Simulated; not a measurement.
# MnH2O2: parallel and opposed starts

Wanted: the moments of MnH2O2 and the energy of each order that was tried.

Method: r²SCAN with U = 2 eV on Mn d; plane-wave spin-polarised DFT, collinear, default PAW files, self-consistent single point.

This is a report of a sequence of runs, with most program output left out.

### Step 1. Set-up

It takes space group Cm (No. 8, monoclinic). The conventional cell has a = 5.741 Å, b = 3.317 Å, c = 4.626 Å, α = 90.00°, β = 90.11°, γ = 90.00°. Mn has 6 O at 2.19 to 2.20 Å nearest. Nearest to H lie 1 O at 0.97 Å. O has 1 H at 0.97 Å and 3 Mn at 2.19 to 2.20 Å nearest. O has 1 H at 0.97 Å and 3 Mn at 2.19 to 2.20 Å nearest. Farther neighbours and most contacts between anions are not listed.

### Step 2. Start 1: ferro +

The first start has every moment pointing the same way.

Input file input.yaml:

```yaml
crystal:
  lattice:
    - [2.8705564516, -1.6585866287, 0.0]
    - [2.8705564516, 1.6585866287, 0.0]
    - [-0.0086675888, 0.0, 4.6264882255]
  atoms:
    - { symbol: Mn, position: [0.91289782, 0.91289782, 0.02225726], spin: 4.5 }
    - { symbol: H, position: [0.57868567, 0.57868567, 0.46290034] }
    - { symbol: H, position: [0.24433749, 0.24433749, 0.58113254] }
    - { symbol: O, position: [0.57925873, 0.57925873, 0.25387189] }
    - { symbol: O, position: [0.2454061, 0.2454061, 0.79023397] }
magnetization:
  spin_polarized: true
kpoints:
  mp_grid: { grid: [10, 10, 6] }
hamiltonian:
  xc: r2scan
  hubbard:
    sites: [{ species: Mn, l: d, u_eff: 2.0 }]
    projectors: ortho-atomic
scf:
  occupations: { method: fermi_dirac, width: 0.05 }
checkpoint:
  write: ground.run
  compress: false
  write_wavefunctions: false
  write_every: 100000
```

On the command line:

```
> dft run input.yaml --threads 4 --pin off --max-ram 8192MiB --backend cpu --events-out ev --progress --plain --runs-dir out
```

Elapsed: 33 s, on 4 threads of Arm Neoverse V1, shared host; peak memory 0.8 GiB; 1.8 min of CPU time.

Site moment by atom:

| atom | site moment (μB) |
| --- | --- |
| Mn1 | 4.30 |
| H2 | 0.00 |
| H3 | 0.00 |
| O4 | 0.04 |
| O5 | 0.04 |

The run ends ferromagnetic, with moments up to 4.30 μB.

### Step 3. Order 2, typed as antiferro q=(0,1/2,0) +−

Wavevectors q are in fractions of the reciprocal vectors of the first cell as typed.

Now an order with opposed moments, at the same cutoff and smearing.

To compare like with like, the orbital state of the lowest run so far is carried over.

This order needs a doubled cell of 10 atoms.

Input file input.yaml:

```yaml
crystal:
  lattice:
    - [2.8705564516, -1.6585866287, 0.0]
    - [5.7411129032, 3.3171732574, 0.0]
    - [-0.0086675888, 0.0, 4.6264882255]
  atoms:
    - { symbol: Mn, position: [0.91289782, 0.45644891, 0.02225726], spin: 4.5 }
    - { symbol: Mn, position: [0.91289782, 0.95644891, 0.02225726], spin: -4.5 }
    - { symbol: H, position: [0.57868567, 0.289342835, 0.46290034] }
    - { symbol: H, position: [0.57868567, 0.789342835, 0.46290034] }
    - { symbol: H, position: [0.24433749, 0.122168745, 0.58113254] }
    - { symbol: H, position: [0.24433749, 0.622168745, 0.58113254] }
    - { symbol: O, position: [0.57925873, 0.289629365, 0.25387189] }
    - { symbol: O, position: [0.57925873, 0.789629365, 0.25387189] }
    - { symbol: O, position: [0.2454061, 0.12270305, 0.79023397] }
    - { symbol: O, position: [0.2454061, 0.62270305, 0.79023397] }
magnetization:
  spin_polarized: true
kpoints:
  mp_grid: { grid: [10, 5, 6] }
hamiltonian:
  xc: r2scan
  hubbard:
    occupation_matrices:
      a0_more:
        matrix:
          - [0.9972, 0.0, 0.0, 0.0, 0.0]
          - [0.0, 0.9963, 0.0, -0.0019, 0.0]
          - [0.0, 0.0, 0.9963, 0.0, 0.0019]
          - [0.0, -0.0019, 0.0, 0.9958, 0.0]
          - [0.0, 0.0, 0.0019, 0.0, 0.9958]
      a0_less:
        matrix:
          - [0.0128, 0.0, 0.0, 0.0, 0.0]
          - [0.0, 0.0677, 0.0, 0.0337, 0.0]
          - [0.0, 0.0, 0.0677, 0.0, -0.0337]
          - [0.0, 0.0337, 0.0, 0.0514, 0.0]
          - [0.0, 0.0, -0.0337, 0.0, 0.0514]
    sites:
      - { site: 0, l: d, u_eff: 2.0, starting_ns: [{ spin: up, occupation_matrix: a0_more }, { spin: down, occupation_matrix: a0_less }] }
      - { site: 1, l: d, u_eff: 2.0, starting_ns: [{ spin: up, occupation_matrix: a0_less }, { spin: down, occupation_matrix: a0_more }] }
    projectors: ortho-atomic
scf:
  occupations: { method: fermi_dirac, width: 0.05 }
  lower_state_search: "off"
checkpoint:
  write: ground.run
  compress: false
  write_wavefunctions: false
  write_every: 100000
output:
  write_density: true
  write_potential: true
  elf: true
  volumetric_format: npy
```

Wall time 75 s (4 threads); peak memory 1.4 GiB.

Site moment by atom:

| atom | site moment (μB) |
| --- | --- |
| Mn1 | 4.30 |
| Mn2 | -4.30 |
| H3 | 0.00 |
| H4 | 0.00 |
| H5 | 0.00 |
| H6 | 0.00 |
| O7 | 0.01 |
| O8 | -0.01 |
| O9 | -0.01 |
| O10 | 0.01 |

The run ends antiferromagnetic, with moments up to 4.30 μB, 0.198 meV an atom below the first run in free energy.

### Step 4. Run 3 (antiferro q=(0,0,1/2) +−)

The density is converged from the given moments; the state reached depends on that start.

The shells start from the occupation matrices of the lowest run so far, in the hope that the orders share one orbital state.

This order needs a doubled cell of 10 atoms.

This run holds the same structure in another cell (b 6.631 → 3.315 Å, c 4.626 → 9.253 Å).

Input file input.yaml:

```yaml
crystal:
  lattice:
    - [2.8705564516, -1.6585866287, 0.0]
    - [2.8705564516, 1.6585866287, 0.0]
    - [-0.0173351776, 0.0, 9.252976451]
  atoms:
    - { symbol: Mn, position: [0.91289782, 0.91289782, 0.01112863], spin: 4.5 }
    - { symbol: Mn, position: [0.91289782, 0.91289782, 0.51112863], spin: -4.5 }
    - { symbol: H, position: [0.57868567, 0.57868567, 0.23145017] }
    - { symbol: H, position: [0.57868567, 0.57868567, 0.73145017] }
    - { symbol: H, position: [0.24433749, 0.24433749, 0.29056627] }
    - { symbol: H, position: [0.24433749, 0.24433749, 0.79056627] }
    - { symbol: O, position: [0.57925873, 0.57925873, 0.126935945] }
    - { symbol: O, position: [0.57925873, 0.57925873, 0.626935945] }
    - { symbol: O, position: [0.2454061, 0.2454061, 0.395116985] }
    - { symbol: O, position: [0.2454061, 0.2454061, 0.895116985] }
magnetization:
  spin_polarized: true
kpoints:
  mp_grid: { grid: [10, 10, 3] }
hamiltonian:
  xc: r2scan
  hubbard:
    occupation_matrices:
      a0_more:
        matrix:
          - [0.9967, 0.0001, 0.0002, 0.0, 0.0]
          - [0.0001, 0.996, 0.0001, -0.002, 0.0]
          - [0.0002, 0.0001, 0.9962, 0.0, 0.002]
          - [0.0, -0.002, 0.0, 0.9958, 0.0]
          - [0.0, 0.0, 0.002, 0.0, 0.9958]
      a0_less:
        matrix:
          - [0.0135, -0.0003, -0.0006, -0.0001, 0.0001]
          - [-0.0003, 0.0691, -0.001, 0.0332, -0.0001]
          - [-0.0006, -0.001, 0.068, 0.0001, -0.0333]
          - [-0.0001, 0.0332, 0.0001, 0.0513, -0.0001]
          - [0.0001, -0.0001, -0.0333, -0.0001, 0.0514]
    sites:
      - { site: 0, l: d, u_eff: 2.0, starting_ns: [{ spin: up, occupation_matrix: a0_more }, { spin: down, occupation_matrix: a0_less }] }
      - { site: 1, l: d, u_eff: 2.0, starting_ns: [{ spin: up, occupation_matrix: a0_less }, { spin: down, occupation_matrix: a0_more }] }
    projectors: ortho-atomic
scf:
  occupations: { method: fermi_dirac, width: 0.05 }
  lower_state_search: "off"
checkpoint:
  write: ground.run
  compress: false
  write_wavefunctions: false
  write_every: 100000
```

Run time: 57 s. Hardware: 4 threads; peak memory 1.4 GiB; 3.7 min of CPU time.

Site moment by atom:

| atom | site moment (μB) |
| --- | --- |
| Mn1 | 4.30 |
| Mn2 | -4.30 |
| H3 | 0.00 |
| H4 | 0.00 |
| H5 | 0.00 |
| H6 | 0.00 |
| O7 | 0.03 |
| O8 | -0.03 |
| O9 | -0.03 |
| O10 | 0.03 |

The run ends antiferromagnetic, with moments up to 4.30 μB, 0.0969 meV an atom below the first run in free energy.

### Step 5. Start 4: antiferro q=(0,1/2,1/2) +−

The shells start from the occupation matrices of the lowest run so far, in the hope that the orders share one orbital state.

This order needs a doubled cell of 10 atoms.

This run holds the same structure in another cell (b 3.315 → 6.631 Å, c 9.253 → 5.687 Å, α 90.1 → 54.4°, β 90.1 → 73.2°).

input.yaml, the sections that differ from step 4:

```yaml
crystal:
  lattice:
    - [2.8705564516, -1.6585866287, 0.0]
    - [5.7411129032, 3.3171732574, 0.0]
    - [2.8618888628, 1.6585866287, 4.6264882255]
  atoms:
    - { symbol: Mn, position: [0.91289782, 0.44532028, 0.02225726], spin: 4.5 }
    - { symbol: Mn, position: [0.91289782, 0.94532028, 0.02225726], spin: -4.5 }
    - { symbol: H, position: [0.57868567, 0.057892665, 0.46290034] }
    - { symbol: H, position: [0.57868567, 0.557892665, 0.46290034] }
    - { symbol: H, position: [0.24433749, 0.831602475, 0.58113254] }
    - { symbol: H, position: [0.24433749, 0.331602475, 0.58113254] }
    - { symbol: O, position: [0.57925873, 0.16269342, 0.25387189] }
    - { symbol: O, position: [0.57925873, 0.66269342, 0.25387189] }
    - { symbol: O, position: [0.2454061, 0.727586065, 0.79023397] }
    - { symbol: O, position: [0.2454061, 0.227586065, 0.79023397] }
kpoints:
  mp_grid: { grid: [9, 6, 6] }
# magnetization, hamiltonian, scf, checkpoint: as in step 4
```

It took 61 s on 4 threads; peak memory 1.5 GiB.

The run ends antiferromagnetic, with moments up to 4.30 μB, 0.182 meV an atom below the first run in free energy.

### Step 6. Order 5, typed as ferro +

An open shell under U can end in several orbital states, so this order is run again from the occupation matrices of the lowest run so far.

Input file input.yaml:

```yaml
crystal:
  lattice:
    - [2.8705564516, -1.6585866287, 0.0]
    - [2.8705564516, 1.6585866287, 0.0]
    - [-0.0086675888, 0.0, 4.6264882255]
  atoms:
    - { symbol: Mn, position: [0.91289782, 0.91289782, 0.02225726], spin: 4.5 }
    - { symbol: H, position: [0.57868567, 0.57868567, 0.46290034] }
    - { symbol: H, position: [0.24433749, 0.24433749, 0.58113254] }
    - { symbol: O, position: [0.57925873, 0.57925873, 0.25387189] }
    - { symbol: O, position: [0.2454061, 0.2454061, 0.79023397] }
magnetization:
  spin_polarized: true
kpoints:
  mp_grid: { grid: [10, 10, 6] }
hamiltonian:
  xc: r2scan
  hubbard:
    occupation_matrices:
      a0_more:
        matrix:
          - [0.9967, 0.0001, 0.0002, 0.0, 0.0]
          - [0.0001, 0.996, 0.0001, -0.002, 0.0]
          - [0.0002, 0.0001, 0.9962, 0.0, 0.002]
          - [0.0, -0.002, 0.0, 0.9958, 0.0]
          - [0.0, 0.0, 0.002, 0.0, 0.9958]
      a0_less:
        matrix:
          - [0.0135, -0.0003, -0.0006, -0.0001, 0.0001]
          - [-0.0003, 0.0691, -0.001, 0.0332, -0.0001]
          - [-0.0006, -0.001, 0.068, 0.0001, -0.0333]
          - [-0.0001, 0.0332, 0.0001, 0.0513, -0.0001]
          - [0.0001, -0.0001, -0.0333, -0.0001, 0.0514]
    sites:
      - { site: 0, l: d, u_eff: 2.0, starting_ns: [{ spin: up, occupation_matrix: a0_more }, { spin: down, occupation_matrix: a0_less }] }
    projectors: ortho-atomic
scf:
  occupations: { method: fermi_dirac, width: 0.05 }
  lower_state_search: "off"
checkpoint:
  write: ground.run
  compress: false
  write_wavefunctions: false
  write_every: 100000
```

The job ended after 53 s (4 threads; peak memory 1.1 GiB).

The run ends ferromagnetic, with moments up to 4.30 μB.

It ends on the same state as the earlier run of this order.

### Step 7. The states side by side

Lowest of the starts tried; no proof of the ground state. Ranking, by row:

| typed order | final state | order kept | energy over the lowest (meV an atom) | energy (meV a magnetic atom) | largest moment (μB) | net moment (μB a cell) | atoms |
| --- | --- | --- | --- | --- | --- | --- | --- |
| antiferro q=(0,1/2,0) +- | antiferromagnetic | yes | 0 | 0 | 4.296 | 0 | 10 |
| antiferro q=(0,1/2,1/2) +- | antiferromagnetic | yes | 0.017 | 0.083 | 4.296 | 0 | 10 |
| antiferro q=(0,0,1/2) +- | antiferromagnetic | yes | 0.101 | 0.507 | 4.3 | 0 | 10 |
| ferro + | ferromagnetic | yes | 0.198 | 0.991 | 4.301 | 5 | 5 |

### Step 8. Summary of results

| Item | Value |
| --- | --- |
| lowest state found | antiferromagnetic (typed antiferro q=(0,1/2,0) +−) |
| largest site moment in that state | 4.30 μB |
| net moment a cell in that state | 0 μB |
| next state | antiferromagnetic, 0.0833 meV a magnetic atom higher |

What this shows: Of the runs that finished, the antiferromagnetic state from the start «antiferro q=(0,1/2,0) +−» lies lowest, with moments up to 4.30 μB, 0.083 meV a magnetic atom below the next, another antiferromagnetic state. The two lowest states lie so close that the mesh, the functional or spin–orbit coupling could swap them. The moments on Mn change by no more than 1 % between the orders, so they keep their size.

To bear in mind: The k meshes of the cells are not all equivalent, which blurs small differences. Only 4 distinct collinear end states were compared; further patterns, canted and longer-period orders are not in the ranking. The cell is a computed entry of a database, at its computed volume; whether it is the phase that this substance takes at low temperature was not checked, so the results belong to this structure alone. The program's own search for lower states was off in the run that this rests on.

[Logs and program files are shortened in this print: banners, set-up blocks, solver, clock and traceback lines can be left out without a mark of their own.]

[Logs are printed without paths, hosts, clocks, repeated set-up lines and the standing remarks that a program may print on its own settings, such as how far it seeks lower states.]

[Hosts, paths, dates, database ids (printed as entryN), source tags and the programs' standing remarks are cut or masked in the printed files.]

[Where a cell is said to come from a database of computed structures, the database is the Materials Project.]
